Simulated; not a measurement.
## CoSi (P2_13): pressure against volume, fitted and tested on a withheld row

The database entry behind the starting cell differs from later determinations by our own check (0.1 to 0.3 % short, probably kX units), so it need not match the best structure at ambient conditions.

System: CoSi (P2_13), 4 Si and 4 Co in the cell. From the study “CoSi (P2_13): zone-centre modes under pressure”.

Method: DFT PBEsol, scalar-relativistic, plane waves, PAW; PAW set soft_1. Settings shared by all rows: cutoff 420 eV, 8×8×8 k-mesh. The runs are without spin polarisation, although Co often carries a moment. The PAW files were made for PBE; the program adapts parts of them to the functional of the run, but their partial waves stay those of PBE, an approximation that was not tested in this session. Only the zone centre was solved, so an instability at another wavevector cannot show here.

Each row is one cell with its response, relaxed at fixed volume as far as symmetry leaves anything free; energies are extrapolated to zero smearing, and E0 is that at rest; shape and atoms are relaxed in each cell where symmetry leaves them free; all runs use 8×8×8 k points and Methfessel-Paxton smearing of 0.2 eV.

The table, with one value held back:

| volume (Å³/atom) | pressure (GPa) |
| --- | --- |
| 9.4904 | 32.45 |
| 9.7013 | 24.43 |
| 9.9122 | 17.26 |
| 10.123 | 10.84 |
| 10.334 | ? |
| 10.439 | 2.48 |
| 10.545 | 0.00 |
| 10.756 | -4.56 |
| 10.967 | -8.62 |
| 11.178 | -12.21 |

**Question.** Fit the rows given and predict the pressure at volume = 10.334 Å³/atom.

**Law.** The bulk modulus is B = −dP/d ln V, and it changes with volume, so the pressure is fitted as a parabola in u = ln(V/10.439). In symbols, P = c0 + c1 u + c2 u², with pressure in GPa.

**Fit.** Least squares on 9 rows gives c0 = 2.4611, c1 = -255.404 and c2 = 614.343.

| volume (Å³/atom) | u | computed | fit | computed − fit |
| --- | --- | --- | --- | --- |
| 9.4904 | -0.095268 | 32.45 | 32.369 | 0.081 |
| 9.7013 | -0.073289 | 24.43 | 24.479 | -0.049 |
| 9.9122 | -0.051782 | 17.26 | 17.334 | -0.074 |
| 10.123 | -0.030739 | 10.84 | 10.892 | -0.052 |
| 10.439 | 0 | 2.48 | 2.461 | 0.019 |
| 10.545 | 0.010103 | 0.00 | -0.057 | 0.057 |
| 10.756 | 0.029915 | -4.56 | -4.630 | 0.070 |
| 10.967 | 0.049342 | -8.62 | -8.645 | 0.025 |
| 11.178 | 0.068399 | -12.21 | -12.134 | -0.076 |

At V = 10.439, where u = 0, the slope gives B = −dP/d ln V = 255 GPa. The fit crosses zero pressure at u = 0.00987, V = 10.54 Å³/atom.

**Prediction.** At volume = 10.334 Å³/atom, u = -0.010109, so the law predicts 5.106 GPa. The computed value is 5.12 GPa, 0.014 above the prediction. The row lies between fitted rows, so this is an interpolation. The miss is smaller than the rms residual of the fit, 0.060.

Wall times in the study that this comes from, which may hold more runs than are used here (PBEsol, CoSi, 8 atoms, k-mesh 8×8×8, cutoff 420 eV), all on 4 threads of Intel Xeon Platinum 8259CL at 2.50GHz (Skylake/Cascade Lake), shared host:

| run | runs | wall time |
| --- | --- | --- |
| cell relaxation | 2 | 27 to 47 s each |
| DFPT phonons | 10 | 2.6 to 3.1 min each |
| relaxation of atoms | 9 | 21 to 40 s each |

[Hosts, paths, dates, database ids (printed as entryN), source tags and the programs' standing remarks are cut or masked in the printed files.]
